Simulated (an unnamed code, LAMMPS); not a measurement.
**Zn2+ BF4- in dimethoxyethane and tetrahydrofuran at 540 K (85 atoms): cheaper and dearer calculations compared**

One fixed geometry of Zn2+ BF4- in dimethoxyethane and tetrahydrofuran at 540 K (85 atoms) is solved on a ladder of settings. A setting counts as converged where the r.m.s. difference of forces stays under 1 % of the r.m.s. force.

Method: Kohn-Sham DFT, PBE+D3(BJ), PAW (set soft_2), plane waves, in the unnamed code.

### Step 1. The starting structure

The cell holds 85 atoms: 20 C, 8 O, 46 H, 2 B, 8 F and 1 Zn. Cell: a = 10.202 Å, b = 10.202 Å, c = 10.202 Å, α = 90.0°, β = 90.0°, γ = 90.0°. 3 dimethoxyethane, 2 tetrahydrofuran, 1 Zn2+, 2 BF4- placed at random, at 1.02 g/cm³; overlaps pushed apart, then 10 ps at 590 K with stiff harmonic cages for PF6 and BF4 with UFF radii; divalent ions of Li, Roberts, Chakravorty and Merz (J. Chem. Theory Comput. 9, 2733 (2013)); MMFF94 bonds, angles, torsions, charges and radii (Halgren, J. Comput. Chem. 17, 490 (1996)) in harmonic and 12-6 forms; charges of ions scaled by 0.8. Snapshot after 30 ps at 540 K and fixed volume.

What the set-up can't give: The network of contacts between molecules at the start is that of the classical potential that made the cell, and needn't be the one that DFT or experiment would give. The density was typed from a rule of thumb and may lie off the real one at this temperature. Only the Γ point is sampled in the main run, in a cell whose shortest periodic width is 10 Å.

### Step 2. Making the structure

A classical potential supplies the starting structure, since it reaches far longer times than DFT.

This step: classical MD, stiff harmonic cages for PF6 and BF4 with UFF radii; divalent ions of Li, Roberts, Chakravorty and Merz (J. Chem. Theory Comput. 9, 2733 (2013)); MMFF94 bonds, angles, torsions, charges and radii (Halgren, J. Comput. Chem. 17, 490 (1996)) in harmonic and 12-6 forms; charges of ions scaled by 0.8 (LAMMPS 22 Jul 2025 - Update 4).

File in.lmp:

```
# Zn2+ BF4- in dimethoxyethane and tetrahydrofuran
units real
atom_style full
boundary p p p
bond_style harmonic
angle_style harmonic
dihedral_style opls
improper_style harmonic
special_bonds lj 0 0 0.5 coul 0 0 0.75
read_data data.lmp
neigh_modify delay 0 every 1 check yes one 4000
comm_modify cutoff 12.0
timestep 0.5
thermo_style custom step time temp pe press density
thermo_modify norm yes
# push overlapping molecules apart
pair_style soft 2.6
pair_coeff * * 0.0
variable a equal ramp(1,60)
fix ad all adapt 1 pair soft a * * v_a
velocity all create 590 8911 mom yes dist gaussian
fix lim all nve/limit 0.03
fix lan all langevin 590 590 50 8912 zero yes
thermo 1000
run 3000 post no
unfix ad
pair_style lj/cut/coul/long 9.0
pair_modify mix arithmetic tail yes
pair_coeff 1 1 0.0678 3.3680   # C
pair_coeff 2 2 0.0763 3.0430   # O
pair_coeff 3 3 0.0216 2.5400   # H
pair_coeff 4 4 0.1800 3.6375   # B
pair_coeff 5 5 0.0500 2.9970   # F
pair_coeff 6 6 0.0035 2.2736   # Zn
# [... 18 lines left out ...]
compute msd all msd com yes
thermo 7500
fix md all nvt temp 540 540 100
run 30000 post no
print "== T540: mean square displacement over the hold $(c_msd[4]:%.2f) A^2"
unfix md
uncompute msd
write_dump all custom T540.dump id type xs ys zs modify sort id
```

On the command line:

```sh
lmp -in in.lmp -log none -nocite
```

Numbers of over 12 decimals in the logs are rounded to 6 here.

What it wrote:

```text
LAMMPS (22 Jul 2025 - Update 4)
Reading data file ...
  orthogonal box = (0 0 0) to (10.20225 10.20225 10.20225)
  85 atoms
  orthogonal box = (0 0 0) to (10.20225 10.20225 10.20225)
  91 bonds
  128 angles
  129 dihedrals
WARNING: Bond/angle/dihedral extent > half of periodic box length
   Step          Time           Temp          PotEng         Press         Density
         0   0              590            0.47626776     1809.3156      1.0220012
      1000   500            514.04133      1.9981919      10198.97       1.0220012
      2000   1000           500.10114      1.8978413      14166.123      1.0220012
[... 45 lines left out ...]
WARNING: Bond/angle/dihedral extent > half of periodic box length
   Step          Time           Temp          PotEng         Press         Density
[... 2 lines left out ...]
     30000   29000          602.87283     -2.4782887      1505.7529      1.0220012
     37500   36500          520.56414     -2.788606       5783.9635      1.0220012
     45000   44000          514.47145     -2.4736899     -3025.8499      1.0220012
     47000   46000          439.41605     -2.5814717     -1357.9417      1.0220012
WARNING: Bond/angle/dihedral extent > half of periodic box length
== T540: mean square displacement over the hold 38.65 A^2
```

The input also reads data.lmp (atoms, bonds and types; not printed here).

### Step 3. Plane-wave single point

The first run fixes the reference, at a cutoff of 420 eV.

File input.yaml:

```yaml
crystal:
  lattice:
    - [10.20225, 0.0, 0.0]
    - [0.0, 10.20225, 0.0]
    - [0.0, 0.0, 10.20225]
  atoms:
    - { symbol: C, position: [0.195, 0.63248, 0.95566] }
    - { symbol: O, position: [0.16474, 0.76461, 0.99561] }
    - { symbol: C, position: [0.03668, 0.76357, 0.0645] }
    - { symbol: C, position: [0.93854, 0.82416, 0.96402] }
    - { symbol: O, position: [0.99755, 0.9373, 0.90858] }
    - { symbol: C, position: [0.9026, 0.00944, 0.83737] }
    - { symbol: H, position: [0.18684, 0.55035, 0.03307] }
    - { symbol: H, position: [0.28655, 0.62938, 0.9071] }
    - { symbol: H, position: [0.12679, 0.61831, 0.8721] }
    - { symbol: H, position: [0.04404, 0.8226, 0.15151] }
    - { symbol: H, position: [0.01031, 0.66997, 0.11366] }
    - { symbol: H, position: [0.84526, 0.84131, 0.00471] }
    - { symbol: H, position: [0.92461, 0.76716, 0.8756] }
    - { symbol: H, position: [0.84628, 0.935, 0.78092] }
    - { symbol: H, position: [0.95506, 0.07345, 0.77511] }
    - { symbol: H, position: [0.84731, 0.06182, 0.91653] }
    - { symbol: C, position: [0.8489, 0.33938, 0.11856] }
    - { symbol: O, position: [0.77335, 0.40381, 0.01834] }
    - { symbol: C, position: [0.68487, 0.31602, 0.95561] }
    - { symbol: C, position: [0.60378, 0.38178, 0.83954] }
    - { symbol: O, position: [0.51442, 0.29189, 0.78881] }
    - { symbol: C, position: [0.56474, 0.21884, 0.68314] }
    - { symbol: H, position: [0.86992, 0.23307, 0.09901] }
    - { symbol: H, position: [0.79334, 0.34516, 0.21275] }
    - { symbol: H, position: [0.93568, 0.38485, 0.15398] }
    - { symbol: H, position: [0.62125, 0.26095, 0.02559] }
    - { symbol: H, position: [0.74565, 0.23894, 0.90668] }
    - { symbol: H, position: [0.6727, 0.4, 0.76091] }
    - { symbol: H, position: [0.55386, 0.47018, 0.8445] }
    - { symbol: H, position: [0.50363, 0.14396, 0.64572] }
    - { symbol: H, position: [0.65641, 0.17087, 0.71137] }
    - { symbol: H, position: [0.58252, 0.28905, 0.60064] }
    - { symbol: C, position: [0.88702, 0.62096, 0.32896] }
    - { symbol: O, position: [0.79605, 0.59462, 0.2275] }
    - { symbol: C, position: [0.67218, 0.66903, 0.25433] }
    - { symbol: C, position: [0.56896, 0.57346, 0.2925] }
    - { symbol: O, position: [0.44397, 0.63467, 0.3274] }
    - { symbol: C, position: [0.34057, 0.54732, 0.34538] }
    - { symbol: H, position: [0.97244, 0.56122, 0.30753] }
    - { symbol: H, position: [0.85096, 0.59445, 0.41827] }
    - { symbol: H, position: [0.92051, 0.72613, 0.3191] }
    - { symbol: H, position: [0.66364, 0.74807, 0.17877] }
    - { symbol: H, position: [0.6752, 0.74103, 0.33065] }
    - { symbol: H, position: [0.60761, 0.51912, 0.37843] }
    - { symbol: H, position: [0.56937, 0.49872, 0.22838] }
    - { symbol: H, position: [0.31707, 0.55433, 0.44893] }
    - { symbol: H, position: [0.37304, 0.44948, 0.32354] }
    - { symbol: H, position: [0.26002, 0.56217, 0.27108] }
    - { symbol: C, position: [0.33265, 0.17192, 0.16089] }
    - { symbol: C, position: [0.32499, 0.26291, 0.05475] }
    - { symbol: C, position: [0.27452, 0.18042, 0.94307] }
    - { symbol: O, position: [0.20913, 0.06486, 0.9937] }
    - { symbol: C, position: [0.20609, 0.09532, 0.13145] }
    - { symbol: H, position: [0.32496, 0.22648, 0.25534] }
    - { symbol: H, position: [0.41898, 0.10453, 0.14436] }
    - { symbol: H, position: [0.24076, 0.32678, 0.07276] }
    - { symbol: H, position: [0.41373, 0.31653, 0.04565] }
    - { symbol: H, position: [0.34636, 0.13026, 0.87648] }
    - { symbol: H, position: [0.20967, 0.24294, 0.88127] }
    - { symbol: H, position: [0.13854, 0.15952, 0.16456] }
    - { symbol: H, position: [0.20028, 0.00339, 0.19472] }
    - { symbol: C, position: [0.17977, 0.92938, 0.49726] }
    - { symbol: C, position: [0.17532, 0.78526, 0.51668] }
    - { symbol: C, position: [0.15742, 0.76541, 0.66009] }
    - { symbol: O, position: [0.17857, 0.8845, 0.72736] }
    - { symbol: C, position: [0.24826, 0.96735, 0.63489] }
    - { symbol: H, position: [0.08434, 0.98247, 0.49363] }
    - { symbol: H, position: [0.24529, 0.94154, 0.4058] }
    - { symbol: H, position: [0.10405, 0.73991, 0.45012] }
    - { symbol: H, position: [0.26986, 0.74178, 0.48278] }
    - { symbol: H, position: [0.21987, 0.67746, 0.69466] }
    - { symbol: H, position: [0.05484, 0.74458, 0.67075] }
    - { symbol: H, position: [0.24249, 0.07378, 0.6584] }
    - { symbol: H, position: [0.35823, 0.93742, 0.63793] }
    - { symbol: B, position: [0.51288, 0.85288, 0.89572] }
    - { symbol: F, position: [0.56851, 0.93078, 0.79769] }
    - { symbol: F, position: [0.51688, 0.71617, 0.86548] }
    - { symbol: F, position: [0.37232, 0.87922, 0.8924] }
    - { symbol: F, position: [0.56159, 0.8838, 0.01716] }
    - { symbol: B, position: [0.08249, 0.30743, 0.48778] }
    - { symbol: F, position: [0.01605, 0.28575, 0.37112] }
    - { symbol: F, position: [0.07751, 0.43965, 0.51352] }
    - { symbol: F, position: [0.20796, 0.25933, 0.49813] }
    - { symbol: F, position: [0.99353, 0.26961, 0.58669] }
    - { symbol: Zn, position: [0.20404, 0.92055, 0.90201] }
kpoints:
  mp_grid: { grid: [1, 1, 1] }
hamiltonian:
  xc: pbe
  dispersion: d3bj
scf:
  occupations: { method: fixed }
output:
  forces: true
  stress: true
  populations: true
  dos:
    method: { smearing: { sigma: 0.15 } }
    de: 0.1
    projected: { site_lists: { B: [B], C: [C], F: [F], H: [H], O: [O] } }
  eigenvalues: true
  bader: true
  write_density: true
  write_potential: true
  volumetric_format: npy
  elf: true
```

On the command line:

```sh
dft run input.yaml --threads 4 --pin off --max-ram 8192MiB --backend cpu --events-out ev --progress --plain --runs-dir out
```

What it wrote:

```text
Engine: dft, aarch64-unknown-linux-gnu
Pseudopotentials: kind: paw
Pseudopotential: C, paw, valence charge 4, recommended cutoff 420 eV (normal), C.paw
Pseudopotential: O, paw, valence charge 6, recommended cutoff 420 eV (normal), O.paw
Pseudopotential: H, paw, valence charge 1, recommended cutoff 420 eV (normal), H.paw
Pseudopotential: B, paw, valence charge 3, recommended cutoff 420 eV (normal), B.paw
Pseudopotential: F, paw, valence charge 7, recommended cutoff 420 eV (normal), F.paw
Pseudopotential: Zn, paw, valence charge 12, recommended cutoff 420 eV (normal), Zn.paw
[... 5 lines on functional and potentials left out ...]
Crystal: 85 atoms, lattice volume = 1061.910 Å³
Basis set: ecut = 420 eV, 20719 PW (Γ), exchange–correlation on 144×144×144 points (8 copies of the dense FFT grid, shifted against one another)
Bands: 209, of which v1, the nominal top of the filled ones, is band 124 counted from 1 (123 counted from 0)
Symmetry: 1 space group operations
Space group: P1 (ITA 1), of the structure as read, at distance tolerance 1.0e-4 Å
k-points: 1
[... 13 lines on functional and potentials left out ...]
Initial density: superposition of atomic densities (neutral atoms: chi_scale 0, normalization atom), corrected by the library's trained network
Initial wavefunctions: pseudopotential atomic-orbital guess
Functional: x = pbe(κ = 0.804, μ = 0.219515), c = pbe(β = 0.066725)
SCF iter   1: F=—  HF=-20391.732124 eV  |F-HF|=—  |Δ(HF+E_count)|=         —  Δρ=5.46e-3  dr2=5.76e-1  ethr=1.77e-3  ⟨swp⟩=5.0  Hψ=723  notcnv=0  defer=83
preconditioner: auto → Resta (q_TF=auto, 2.141 Å⁻¹)  ε∞=2.2  [insulator: Δε(μ)=4.664 eV  Ē_g=16.052 eV  n_scr=178 (ndim 8)  ℏωp=17.7 eV  f_vac=0.372  ε∞_Penn≈2.2]
SCF iter   2: F=—  HF=-20391.595524 eV  |F-HF|=—  |Δ(HF+E_count)|=   1.37e-1  Δρ=2.89e-3  dr2=1.47e-1  ethr=2.32e-4  ⟨swp⟩=2.0  Hψ=264  notcnv=0  defer=81
SCF iter   3: F=—  HF=-20391.566384 eV  |F-HF|=—  |Δ(HF+E_count)|=   2.91e-2  Δρ=1.52e-3  dr2=3.73e-2  ethr=5.91e-5  ⟨swp⟩=3.0  Hψ=244  notcnv=0  defer=83
SCF iter   4: F=—  HF=-20391.557239 eV  |F-HF|=—  |Δ(HF+E_count)|=   9.15e-3  Δρ=5.90e-4  dr2=4.38e-3  ethr=1.50e-5  ⟨swp⟩=3.0  Hψ=353  notcnv=0  defer=83
SCF iter   5: F=—  HF=-20391.556471 eV  |F-HF|=—  |Δ(HF+E_count)|=   7.68e-4  Δρ=2.45e-4  dr2=5.94e-4  ethr=1.76e-6  ⟨swp⟩=2.0  Hψ=244  notcnv=0  defer=83
SCF iter   6: F=—  HF=-20391.556359 eV  |F-HF|=—  |Δ(HF+E_count)|=   1.11e-4  Δρ=1.30e-4  dr2=1.30e-4  ethr=2.40e-7  ⟨swp⟩=2.0  Hψ=245  notcnv=0  defer=83
SCF iter   7: F=—  HF=-20391.556324 eV  |F-HF|=—  |Δ(HF+E_count)|=   3.57e-5  Δρ=3.49e-5  dr2=1.33e-5  ethr=5.24e-8  ⟨swp⟩=2.0  Hψ=245  notcnv=0  defer=83
SCF iter   8: F=—  HF=-20391.557165 eV  |F-HF|=—  |Δ(HF+E_count)|=   8.41e-4  Δρ=1.32e-5  dr2=1.94e-6  ethr=5.37e-9  ⟨swp⟩=2.0  Hψ=335  notcnv=0  defer=81
SCF iter   9: F=—  HF=-20391.557165 eV  |F-HF|=—  |Δ(HF+E_count)|=   1.69e-7  Δρ=6.72e-6  dr2=4.28e-7  ethr=7.81e-10  ⟨swp⟩=2.0  Hψ=254  notcnv=0  defer=83
SCF iter  10: F=-20391.557165 eV  HF=-20391.557165 eV  |F-HF|=1.54e-9  |Δ(HF+E_count)|=   1.94e-8  Δρ=1.99e-6  dr2=4.62e-8  ethr=4.03e-11  ⟨swp⟩=27.0  Hψ=2293  notcnv=0
SCF 1 converged in 10 iterations: F = -20391.557165 eV  dr2 = 4.62e-8
  greatest PAW one-centre occupation: 0.994 electrons in one spin orbital (limit 2), on the Zn atom at site 84 (counted from 0), in its partial waves of l = 2
WARN: The output density's exchange-correlation potential varies sharply where the density is thin. Do not read a vacuum level from v_tot or v_xc, or from such a field of the output density. On a cell that repeats whose density bears no net charge and no dipole along the vacuum's axis use v_es (v_loc + v_h of the components); [...]
SCF converged after 10 iterations
Free energy (F): -20391.557165 eV
Harris-Foulkes:  -20391.557165 eV  (|F-HF|=1.54e-9)
Internal energy: -20391.557165 eV  (E = F + TS)
E sigma→0 (E₀):  -20391.557165 eV
Fermi energy:    -1.215914 eV
--- Per-component energies (eV) ---
  E_band       = -2298.892925
  E_kinetic    = 5768.280704
  E_local      = -30236.818488  (includes V_loc(G=0)·N_el)
  E_nonlocal   = 2240.229444
  E_hartree    = 12374.754596
  E_xc         = -2802.177836
  E_vxc        = -3419.077222  (∫ρ·V_xc dr)
  E_paw        = -6878.628984  (= ΣΔE_a)
  E_vpaw       = -1400.982247  (= ΣTr[D̂ρ^β])
  E_aug_tail   = -0.027334  (compensation charges beyond the density's cutoff)
  E_ewald      = -853.652839
  E_disp       = -3.516426  (pairwise vdW)
  E_smearing   = -0.000000  (= −TS)
  E_closure    = -0.000000  (closes the sum)
  Σ components = -20391.557165   (vs F -20391.557165, Δ=0.00e0)
--- Forces (eV/Å), atoms counted from 1 ---
  atom   1  C     -1.51354729    -1.05629300    -0.72590816
  atom   2  O     -0.82598796    -2.28634890     2.92972557
  atom   3  C     -0.58065361     0.52044917    -1.03191170
  atom   4  C      1.80156843    -1.27855661    -0.03430115
  atom   5  O      0.26133178     0.14290422     1.30464753
  atom   6  C     -0.76317134    -0.73469740     1.16143308
  atom   7  H      0.01713501     1.58981202    -0.78697497
  atom   8  H      1.60445552     0.22989871     0.00689585
  atom   9  H     -0.14603921    -0.88180277     0.57816304
  atom  10  H      0.36931701     1.14542310     0.29681623
  atom  11  H      0.08747176    -0.09561435    -1.26631657
  atom  12  H     -1.40605752     0.51656027     0.87388281
  atom  13  H     -0.31766360    -1.34854776    -0.00054750
  atom  14  H     -0.32438051     0.78006642     0.07667834
[...]
atom  84  F     -0.20778324    -2.40337856     1.26315443
  atom  85  Zn    -2.68796118    -1.06386742    -0.37010326
  max |Σ_I F_I| component: 9.84e-5 eV/Å
--- Stress (GPa, compression-positive) ---
        2.484590       1.643920      -0.986701
        1.643921       3.428734       0.295434
       -0.986699       0.295432       2.293236
  P = ⅓ Tr σ = 2.7355 GPa (27.355 kbar)
--- Band table (eV) ---
  k-point 0: bands = ["-26.7070", "-25.1330", "-24.7348", "-24.3883", [... 193 levels ...], "9.4537", "9.5490", "9.6006", "9.6632", "9.7365", "9.8111", "9.8991", "9.9378", "9.9696", "9.9925", "10.0925", "10.1195"]
--- Löwdin populations: 85 sites ---
  site symbol       q [e]
     0      C      4.2251
     1      O      6.4127
     2      C      4.0789
[...]
84     Zn     10.4171
  spilling = 0.012092 (of n_electrons = 248.000000)
--- Bader charges: 85 sites ---
  site symbol  charge [e]  shift [e]
     0      C      0.3587     0.0286
     1      O     -1.0368     0.0019
     2      C      0.3371     0.0177
[...]
84     Zn      1.4464     0.0254
  estimated error of the sums over rays = 5.1e-4 e
```

The job ended after 8.3 min (4 threads of Arm Neoverse N1, shared host; peak memory 1.1 GiB).

The program notes that the exchange-correlation potential is rough where the density is thin.

The run gave:

- free energy: -20391.5572 eV
- free energy per atom: -239.9007 eV/atom
- SCF cycles: 10
- pressure: 2.736 GPa
- r.m.s. force component: 1.226 eV/Å
- longest force: 5.686 eV/Å
- Fermi energy: -1.216 eV
- gap (highest filled to lowest empty level): 4.083 eV
- spilling of the projection: 0.01209

The r.m.s. force component of 1.2 eV/Å and the pressure of 2.7 GPa set the scale for the differences below.

### Step 4. Own harder PAW set (1050 eV)

Another set of potentials is tried, to see how much of the result hangs on them. The valence count goes from 248 to 256 electrons, so the frozen core changes too. Besides, the cutoff goes from 420 to 1050 eV.

This step: Kohn-Sham DFT, PBE+D3(BJ), PAW (dft set), plane waves (unnamed code).

input.yaml, the sections that differ from step 3:

```yaml
hamiltonian:
  xc: pbe
  dispersion: d3bj
  pseudopotentials: { kind: paw, source: dft }
output:
  forces: true
  stress: true
  populations: true
  dos:
    method: { smearing: { sigma: 0.08 } }
    de: 0.1
    projected: { site_lists: { B: [B], C: [C], F: [F], H: [H], O: [O] } }
  eigenvalues: true
# crystal, kpoints, scf: as in step 3
```

What it wrote:

```text
[...]
Crystal: 85 atoms, lattice volume = 1061.910 Å³
Basis set: ecut = 1050 eV, 82057 PW (Γ), exchange–correlation on 250×250×250 points (8 copies of the dense FFT grid, shifted against one another)
Bands: 213, of which v1, the nominal top of the filled ones, is band 128 counted from 1 (127 counted from 0)
Symmetry: 1 space group operations
[...]
k-points: 1
[...]
SCF iter   1: F=—  HF=-24673.798047 eV  |F-HF|=—  |Δ(HF+E_count)|=         —  Δρ=2.55e-1  dr2=1.59e3  ethr=3.10e-3  ⟨swp⟩=5.0  Hψ=1017  notcnv=0  defer=77
[...]
SCF iter  15: F=—  HF=-24555.908284 eV  |F-HF|=—  |Δ(HF+E_count)|=   3.21e-7  Δρ=5.84e-6  dr2=3.46e-7  ethr=5.99e-10  ⟨swp⟩=3.0  Hψ=259  notcnv=0  defer=83
SCF iter  16: F=-24555.908284 eV  HF=-24555.908284 eV  |F-HF|=7.21e-9  |Δ(HF+E_count)|=   1.11e-9  Δρ=2.16e-6  dr2=4.37e-8  ethr=3.91e-11  ⟨swp⟩=24.0  Hψ=2283  notcnv=0
SCF 1 converged in 16 iterations: F = -24555.908284 eV  dr2 = 4.37e-8
[...]
SCF converged after 16 iterations
Free energy (F): -24555.908284 eV
[...]
Internal energy: -24555.908284 eV  (E = F + TS)
E sigma→0 (E₀):  -24555.908284 eV
Fermi energy:    -1.179196 eV
[...]
Σ components = -24555.908284   (vs F -24555.908284, Δ=0.00e0)
--- Forces (eV/Å), atoms counted from 1 ---
  atom   1  C     -1.49794659    -1.07630605    -0.73939247
  atom   2  O     -0.81584229    -2.26458596     2.92658090
  atom   3  C     -0.59434835     0.52262097    -1.01601995
  atom   4  C      1.78041189    -1.29981921    -0.02186908
[...]
atom  85  Zn    -2.66695118    -1.08005916    -0.37148692
  max |Σ_I F_I| component: 1.19e-4 eV/Å
--- Stress (GPa, compression-positive) ---
        2.485296       1.655246      -0.981498
        1.655246       3.441850       0.292726
       -0.981498       0.292726       2.301135
  P = ⅓ Tr σ = 2.7428 GPa (27.428 kbar)
--- Band table (eV) ---
[...]
--- Löwdin populations: 85 sites ---
  site symbol       q [e]
     0      C      4.2016
     1      O      6.4186
     2      C      4.0623
[...]
84     Zn     18.4238
  spilling = 0.011823 (of n_electrons = 256.000000)
```

The job ended after 87 s (4 threads; peak memory 4 GiB; 5.7 min of CPU time).

Keys that differ from the reference: hamiltonian.pseudopotentials.kind = "paw" and hamiltonian.pseudopotentials.source = "dft".

Forces differ from the reference by 10 meV/Å r.m.s., 0.83 % of their size.

(Continued in part 2 of 3.)

[Logs are printed without paths, hosts, clocks, repeated set-up lines and the standing remarks that a program may print on its own settings, such as how far it seeks lower states.]

[Hosts, paths, dates, database ids (printed as entryN), source tags and the programs' standing remarks are cut or masked in the printed files.]

[The MMFF94 radii named for the starting cell were scaled by 0.96; in molecules described by MMFF94, hydrogen bound to N, O or S took a small fixed 12-6 site in their place.]
